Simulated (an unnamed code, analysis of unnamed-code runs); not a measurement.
# Preparing Li2O (Fm-3m) as a host crystal, part 2 of 2

Aim: the runs on the perfect crystal Li2O (Fm-3m) that a defect calculation needs first.

unnamed code; plane-wave PAW DFT, r2SCAN; relaxation of the host's cell and atoms (the session's first sound run).

So far: The structure; Host cell relaxation; Defect free supercell relaxed from its symmetric sites.

### 4. Defect free supercell relaxed from displaced atoms

This step: plane-wave PAW DFT, r2SCAN; relaxation of the defect-free supercell from random displacements, a test of the host's stability (unnamed code).

The input, pristine.rattled/input.yaml:

```yaml
crystal:
  lattice:
    - [9.1456333511, 0.0, 0.0]
    - [0.0, 9.1456333511, 0.0]
    - [0.0, 0.0, 9.1456333511]
  atoms:
    - { symbol: Li, position: [0.125, 0.125, 0.375] }
    - { symbol: Li, position: [0.125, 0.375, 0.125] }
    - { symbol: Li, position: [0.375, 0.125, 0.125] }
    - { symbol: Li, position: [0.375, 0.375, 0.375] }
    - { symbol: Li, position: [0.125, 0.125, 0.125] }
    - { symbol: Li, position: [0.125, 0.375, 0.375] }
    - { symbol: Li, position: [0.375, 0.125, 0.375] }
    - { symbol: Li, position: [0.375, 0.375, 0.125] }
    - { symbol: O, position: [0.0, 0.0, 0.0] }
    - { symbol: O, position: [0.0, 0.25, 0.25] }
    - { symbol: O, position: [0.25, 0.0, 0.25] }
    - { symbol: O, position: [0.25, 0.25, 0.0] }
    - { symbol: Li, position: [0.125, 0.125, 0.875] }
    - { symbol: Li, position: [0.125, 0.375, 0.625] }
    - { symbol: Li, position: [0.375, 0.125, 0.625] }
    - { symbol: Li, position: [0.375, 0.375, 0.875] }
    - { symbol: Li, position: [0.125, 0.125, 0.625] }
    - { symbol: Li, position: [0.125, 0.375, 0.875] }
    - { symbol: Li, position: [0.375, 0.125, 0.875] }
    - { symbol: Li, position: [0.375, 0.375, 0.625] }
    - { symbol: O, position: [0.0, 0.0, 0.5] }
    - { symbol: O, position: [0.0, 0.25, 0.75] }
    - { symbol: O, position: [0.25, 0.0, 0.75] }
    - { symbol: O, position: [0.25, 0.25, 0.5] }
    - { symbol: Li, position: [0.125, 0.625, 0.375] }
    - { symbol: Li, position: [0.125, 0.875, 0.125] }
    - { symbol: Li, position: [0.375, 0.625, 0.125] }
    - { symbol: Li, position: [0.375, 0.875, 0.375] }
    - { symbol: Li, position: [0.125, 0.625, 0.125] }
    - { symbol: Li, position: [0.125, 0.875, 0.375] }
[... 60 atom lines left out ...]
    - { symbol: Li, position: [0.875, 0.625, 0.875] }
    - { symbol: Li, position: [0.875, 0.875, 0.625] }
    - { symbol: O, position: [0.5, 0.5, 0.5] }
    - { symbol: O, position: [0.5, 0.75, 0.75] }
    - { symbol: O, position: [0.75, 0.5, 0.75] }
    - { symbol: O, position: [0.75, 0.75, 0.5] }
basis:
  ecutwfc: 500
  xc_grid: 2
hamiltonian:
  xc: r2scan
kpoints:
  mp_grid: { grid: [1, 1, 1] }
scf:
  occupations: { method: fermi_dirac, width: 0.01 }
  max_iter: 80
output:
  forces: true
relax:
  f_tol: 0.01
  max_steps: 120
  random_displacement: { amplitude: 0.08, seed: 57 }
checkpoint:
  write: "../pristine.rattled.run"
  compress: false
  write_wavefunctions: false
  write_every: 100000
```

Command:

```console
> dft run input.yaml --threads 4 --pin off --max-ram 7536MiB --backend cpu --events-out ev --progress --plain --runs-dir out
```

Numbers of over 12 decimals in the logs are rounded to 6 here.

Log:

```text
[...]
Crystal: 96 atoms, lattice volume = 764.965 Å³
Basis set: ecut = 500 eV, 19549 PW (Γ), exchange–correlation on 144×144×144 points (8 copies of the dense FFT grid, shifted against one another)
Bands: 288, of which v1, the nominal top of the filled ones, is band 192 counted from 1 (191 counted from 0)
Symmetry: 1 space group operations
k-points: 1
[...]
SCF iter   1: F=—  HF=-31424.808049 eV  |F-HF|=—  |Δ(HF+E_count)|=         —  Δρ=6.75e-3  dr2=3.89e-1  dr2_τ=2.04e0  ethr=1.77e-3  ⟨swp⟩=6.0  Hψ=1265  notcnv=0  defer=43
[...]
SCF iter   7: F=-31427.813300 eV  HF=-31427.813300 eV  |F-HF|=1.96e-7  |Δ(HF+E_count)|=   2.15e-6  Δρ=8.91e-6  dr2=4.23e-7  dr2_τ=4.52e-8  ethr=6.51e-10  ⟨swp⟩=2.0  Hψ=660  notcnv=0
SCF 1 converged in 7 iterations: F = -31427.813300 eV  dr2 = 4.23e-7
[...]
relax step   1: F+E_penalty+E_count = -31427.81329953 eV  Δ(F+E_penalty+E_count) = +0.000e0 eV  max|allowed force component| = 1.061e0 eV/Å  Δτ_max = 0.0000 Å  (7 SCF iters, dr2 threshold 2.50e-6 eV, accepted)
[...]
relax step   2: F+E_penalty+E_count = -31429.27680888 eV  Δ(F+E_penalty+E_count) = -1.464e0 eV  max|allowed force component| = 7.043e-1 eV/Å  Δτ_max = 0.0618 Å  (5 SCF iters, dr2 threshold 7.03e-5 eV, accepted)
relax step   3: F+E_penalty+E_count = -31430.11816011 eV  Δ(F+E_penalty+E_count) = -8.414e-1 eV  max|allowed force component| = 1.634e-2 eV/Å  Δτ_max = 0.0782 Å  (7 SCF iters, dr2 threshold 3.10e-5 eV, accepted)
relax step   4: F+E_penalty+E_count = -31430.11816342 eV  Δ(F+E_penalty+E_count) = -3.318e-6 eV  max|allowed force component| = 1.639e-2 eV/Å  Δτ_max = 0.0000 Å  (4 SCF iters, accepted)
SCF iter   1: F=—  HF=-31430.118009 eV  |F-HF|=—  |Δ(HF+E_count)|=         —  Δρ=5.74e-4  dr2=9.93e-4  dr2_τ=2.67e-3  ethr=7.94e-6  ⟨swp⟩=3.0  Hψ=379  notcnv=0  defer=26
[...]
SCF iter   6: F=-31430.119836 eV  HF=-31430.119836 eV  |F-HF|=5.82e-10  |Δ(HF+E_count)|=   3.95e-8  Δρ=8.57e-7  dr2=4.05e-9  dr2_τ=2.45e-10  ethr=2.60e-11  ⟨swp⟩=3.0  Hψ=609  notcnv=0
SCF 5 converged in 6 iterations: F = -31430.119836 eV  dr2 = 4.05e-9
relax step   5: F+E_penalty+E_count = -31430.11983575 eV  Δ(F+E_penalty+E_count) = -1.672e-3 eV  max|allowed force component| = 8.125e-4 eV/Å  Δτ_max = 0.0095 Å  (6 SCF iters, accepted)
[...]
SCF iter   2: F=-31430.119836 eV  HF=-31430.119836 eV  |F-HF|=4.11e-10  |Δ(HF+E_count)|=  7.49e-10  Δρ=4.65e-7  dr2=1.28e-9  dr2_τ=5.15e-11  ethr=1.05e-12  ⟨swp⟩=2.0  Hψ=484  notcnv=0
SCF 6 converged in 2 iterations: F = -31430.119836 eV  dr2 = 1.28e-9
SCF converged after 2 iterations
Free energy (F): -31430.119836 eV
[...]
Internal energy: -31430.119836 eV  (E = F + TS)
E sigma→0 (E₀):  -31430.119836 eV
Fermi energy:    5.621395 eV
[...]
--- Forces (eV/Å), atoms counted from 1 ---
  atom   1  Li     0.00022442     0.00029285    -0.00087980
  atom   2  Li     0.00032320    -0.00035050    -0.00122825
  atom   3  Li     0.00069972     0.00056239    -0.00145133
  atom   4  Li    -0.00006632    -0.00014935    -0.00056675
  atom   5  Li     0.00052132    -0.00021787    -0.00085843
  atom   6  Li     0.00017726     0.00041317    -0.00082056
  atom   7  Li     0.00040547     0.00005759    -0.00109302
  atom   8  Li     0.00014391     0.00055323    -0.00042682
  atom   9  O      0.00038711     0.00004359    -0.00059300
  atom  10  O      0.00024285     0.00002120    -0.00065226
  atom  11  O      0.00030580     0.00004889    -0.00064455
  atom  12  O      0.00045209     0.00008168    -0.00070593
  atom  13  Li     0.00045425    -0.00060565    -0.00113125
  atom  14  Li     0.00040812     0.00009477    -0.00091161
  atom  15  Li     0.00031138     0.00024454    -0.00114759
  atom  16  Li     0.00022837    -0.00041375    -0.00042929
  atom  17  Li     0.00045015     0.00013448    -0.00103542
  atom  18  Li     0.00014193    -0.00058566    -0.00104868
  atom  19  Li     0.00059437    -0.00043434    -0.00128864
  atom  20  Li     0.00037463     0.00015753    -0.00034338
  atom  21  O      0.00024409     0.00018060    -0.00057783
  atom  22  O      0.00044859    -0.00006382    -0.00067995
  atom  23  O      0.00041246    -0.00002651    -0.00074002
  atom  24  O      0.00043944     0.00007361    -0.00086921
  atom  25  Li     0.00085784     0.00022470    -0.00058566
  atom  26  Li     0.00024359    -0.00006754    -0.00053477
  atom  27  Li     0.00014042     0.00029605    -0.00019080
  atom  28  Li    -0.00018751     0.00014186    -0.00064791
  atom  29  Li    -0.00001218    -0.00017450    -0.00041017
  atom  30  Li     0.00017041     0.00025943    -0.00063837
  atom  31  Li     0.00086862    -0.00000898    -0.00027035
  atom  32  Li     0.00019954     0.00018947    -0.00070988
  atom  33  O      0.00045079    -0.00003046    -0.00062281
  atom  34  O      0.00043352     0.00010506    -0.00068280
  atom  35  O      0.00052114     0.00013446    -0.00057464
  atom  36  O      0.00034557     0.00019211    -0.00054971
  atom  37  Li     0.00052897    -0.00062381    -0.00074050
  atom  38  Li     0.00049708     0.00006667    -0.00046798
  atom  39  Li    -0.00009647     0.00016605    -0.00032443
  atom  40  Li    -0.00037270    -0.00025709    -0.00075240
[...]
atom  85  Li     0.00035350     0.00058516    -0.00040227
  atom  86  Li     0.00043269     0.00023412    -0.00050942
  atom  87  Li    -0.00026295     0.00038648    -0.00064195
  atom  88  Li    -0.00035231     0.00012871    -0.00051907
  atom  89  Li    -0.00015380     0.00020600    -0.00059029
  atom  90  Li    -0.00025172     0.00046785    -0.00058776
  atom  91  Li     0.00061626     0.00019143    -0.00093206
  atom  92  Li     0.00037784     0.00038333    -0.00068182
  atom  93  O      0.00039847     0.00012703    -0.00050710
  atom  94  O      0.00027433     0.00009837    -0.00054017
  atom  95  O      0.00042243     0.00006126    -0.00063114
  atom  96  O      0.00031083     0.00011338    -0.00062205
  max |Σ_I F_I| component: 6.13e-2 eV/Å
--- Relaxed structure (5 steps of the walk, 5 accepted, 0 SCFs on fresh bases) ---
  F+E_penalty+E_count = -31430.11983575 eV   max|allowed force component| = 8.125e-4 eV/Å
  atoms:
    - { symbol: Li, position: [0.124696, 0.124906, 0.375625] }
    - { symbol: Li, position: [0.124692, 0.374946, 0.125632] }
    - { symbol: Li, position: [0.374681, 0.124898, 0.125647] }
    - { symbol: Li, position: [0.374709, 0.374925, 0.375594] }
    - { symbol: Li, position: [0.124683, 0.124942, 0.125624] }
    - { symbol: Li, position: [0.124706, 0.374903, 0.375625] }
    - { symbol: Li, position: [0.374691, 0.124920, 0.375642] }
    - { symbol: Li, position: [0.374696, 0.374896, 0.125592] }
    - { symbol: O, position: [-0.000298, -6.543102775414187e-5, 0.000599] }
    - { symbol: O, position: [-0.000303, 0.249926, 0.250604] }
    - { symbol: O, position: [0.249699, -8.018884548089707e-5, 0.250609] }
    - { symbol: O, position: [0.249693, 0.249934, 0.000614] }
    - { symbol: Li, position: [0.124685, 0.124964, 0.875630] }
    - { symbol: Li, position: [0.124685, 0.374923, 0.625626] }
    - { symbol: Li, position: [0.374695, 0.124912, 0.625642] }
    - { symbol: Li, position: [0.374701, 0.374947, 0.875591] }
    - { symbol: Li, position: [0.124692, 0.124921, 0.625629] }
    - { symbol: Li, position: [0.124704, 0.374964, 0.875629] }
    - { symbol: Li, position: [0.374682, 0.124947, 0.875646] }
    - { symbol: Li, position: [0.374686, 0.374911, 0.625591] }
    - { symbol: O, position: [-0.000300, -8.567305061431717e-5, 0.500599] }
    - { symbol: O, position: [-0.000306, 0.249927, 0.750605] }
    - { symbol: O, position: [0.249701, -6.750425739755879e-5, 0.750611] }
    - { symbol: O, position: [0.249695, 0.249917, 0.500614] }
    - { symbol: Li, position: [0.124657, 0.624907, 0.375595] }
    - { symbol: Li, position: [0.124699, 0.874939, 0.125596] }
    - { symbol: Li, position: [0.374709, 0.624902, 0.125574] }
    - { symbol: Li, position: [0.374717, 0.874918, 0.375607] }
    - { symbol: Li, position: [0.124711, 0.624941, 0.125593] }
    - { symbol: Li, position: [0.124711, 0.874906, 0.375598] }
    - { symbol: Li, position: [0.374657, 0.624920, 0.375576] }
    - { symbol: Li, position: [0.374699, 0.874904, 0.125608] }
    - { symbol: O, position: [-0.000303, 0.499936, 0.000599] }
    - { symbol: O, position: [-0.000304, 0.749924, 0.250595] }
    - { symbol: O, position: [0.249692, 0.499919, 0.250594] }
    - { symbol: O, position: [0.249707, 0.749932, 0.000591] }
    - { symbol: Li, position: [0.124685, 0.624965, 0.875597] }
    - { symbol: Li, position: [0.124687, 0.874923, 0.625594] }
    - { symbol: Li, position: [0.374725, 0.624913, 0.625577] }
    - { symbol: Li, position: [0.374737, 0.874943, 0.875608] }
    - { symbol: Li, position: [0.124727, 0.624923, 0.625594] }
    - { symbol: Li, position: [0.124738, 0.874963, 0.875592] }
    - { symbol: Li, position: [0.374689, 0.624943, 0.875575] }
    - { symbol: Li, position: [0.374687, 0.874914, 0.625609] }
    - { symbol: O, position: [-0.000306, 0.499914, 0.500601] }
    - { symbol: O, position: [-0.000292, 0.749926, 0.750594] }
    - { symbol: O, position: [0.249702, 0.499933, 0.750595] }
    - { symbol: O, position: [0.249698, 0.749916, 0.500590] }
    - { symbol: Li, position: [0.624693, 0.124907, 0.375604] }
    - { symbol: Li, position: [0.624695, 0.374926, 0.125596] }
    - { symbol: Li, position: [0.874684, 0.124932, 0.125599] }
    - { symbol: Li, position: [0.874707, 0.374923, 0.375592] }
    - { symbol: Li, position: [0.624685, 0.124924, 0.125603] }
    - { symbol: Li, position: [0.624709, 0.374903, 0.375592] }
    - { symbol: Li, position: [0.874696, 0.124923, 0.375595] }
    - { symbol: Li, position: [0.874694, 0.374931, 0.125585] }
    - { symbol: O, position: [0.499700, -8.605558046151504e-5, 0.000605] }
    - { symbol: O, position: [0.499696, 0.249914, 0.250602] }
    - { symbol: O, position: [0.749701, -7.994525897351014e-5, 0.250593] }
    - { symbol: O, position: [0.749695, 0.249917, 0.000594] }
[...]
- { symbol: O, position: [0.499698, -8.744297699961154e-5, 0.500604] }
    - { symbol: O, position: [0.499696, 0.249913, 0.750604] }
    - { symbol: O, position: [0.749702, -9.346766999161733e-5, 0.750593] }
    - { symbol: O, position: [0.749698, 0.249910, 0.500593] }
[...]
- { symbol: Li, position: [0.624708, 0.624923, 0.125590] }
    - { symbol: Li, position: [0.624716, 0.874907, 0.375591] }
    - { symbol: Li, position: [0.874655, 0.624921, 0.375614] }
    - { symbol: Li, position: [0.874701, 0.874934, 0.125592] }
    - { symbol: O, position: [0.499699, 0.499915, 0.000587] }
    - { symbol: O, position: [0.499697, 0.749914, 0.250589] }
    - { symbol: O, position: [0.749693, 0.499921, 0.250593] }
    - { symbol: O, position: [0.749706, 0.749919, 0.000592] }
    - { symbol: Li, position: [0.624690, 0.624886, 0.875587] }
    - { symbol: Li, position: [0.624688, 0.874905, 0.625592] }
    - { symbol: Li, position: [0.874729, 0.624898, 0.625609] }
    - { symbol: Li, position: [0.874737, 0.874919, 0.875594] }
    - { symbol: Li, position: [0.624726, 0.624905, 0.625591] }
    - { symbol: Li, position: [0.624734, 0.874888, 0.875594] }
    - { symbol: Li, position: [0.874684, 0.624918, 0.875613] }
    - { symbol: Li, position: [0.874688, 0.874897, 0.625597] }
    - { symbol: O, position: [0.499695, 0.499911, 0.500586] }
    - { symbol: O, position: [0.499708, 0.749914, 0.750588] }
    - { symbol: O, position: [0.749700, 0.499908, 0.750592] }
    - { symbol: O, position: [0.749699, 0.749910, 0.500592] }
```

Run time: 33 s. Hardware: 4 threads of Intel Xeon Platinum 8375C at 2.90GHz (Ice Lake), shared host; peak memory 1.3 GiB.

Step by step:

| step | energy less that of the first step (eV) | largest force component (eV/Å) |
| --- | --- | --- |
| 1 | 0.0000 | 1.0607 |
| 2 | -1.4635 | 0.7043 |
| 3 | -2.3049 | 0.0163 |
| 4 | -2.3049 | 0.0164 |
| 5 | -2.3065 | 0.0008 |

The relaxation ends 24 meV an atom lower than the displaced start, with a largest force component of 8.1e-4 eV/Å.

### 5. Outcome

| Property | Result |
| --- | --- |
| primitive cell vectors, lengths | 3.233, 3.233, 3.233 Å |
| supercell relaxed in its symmetry less the displaced and relaxed one | 0.000 eV |

**Reading.** Step 2: The cell shrank by 0.5 % in volume. Step 4: The energy fell by 2.307 eV from the randomly displaced start; the atoms end within 0.005 Å of the sites as typed, once the mean shift is taken out. The displaced cell ends within 0.01 eV of the symmetric one relaxed in its symmetry, so no lower structure shows in this supercell. All at zero temperature.

[Logs are printed without paths, hosts, clocks, repeated set-up lines and the standing remarks that a program may print on its own settings, such as how far it seeks lower states.]

[Hosts, paths, dates, database ids (printed as entryN), source tags and the programs' standing remarks are cut or masked in the printed files.]

[Runs of the host that timed out are not shown.]

[For some hosts the program warned that the k-mesh of the response run may be too coarse for force constants and the static dielectric constant; such warnings are not always shown.]
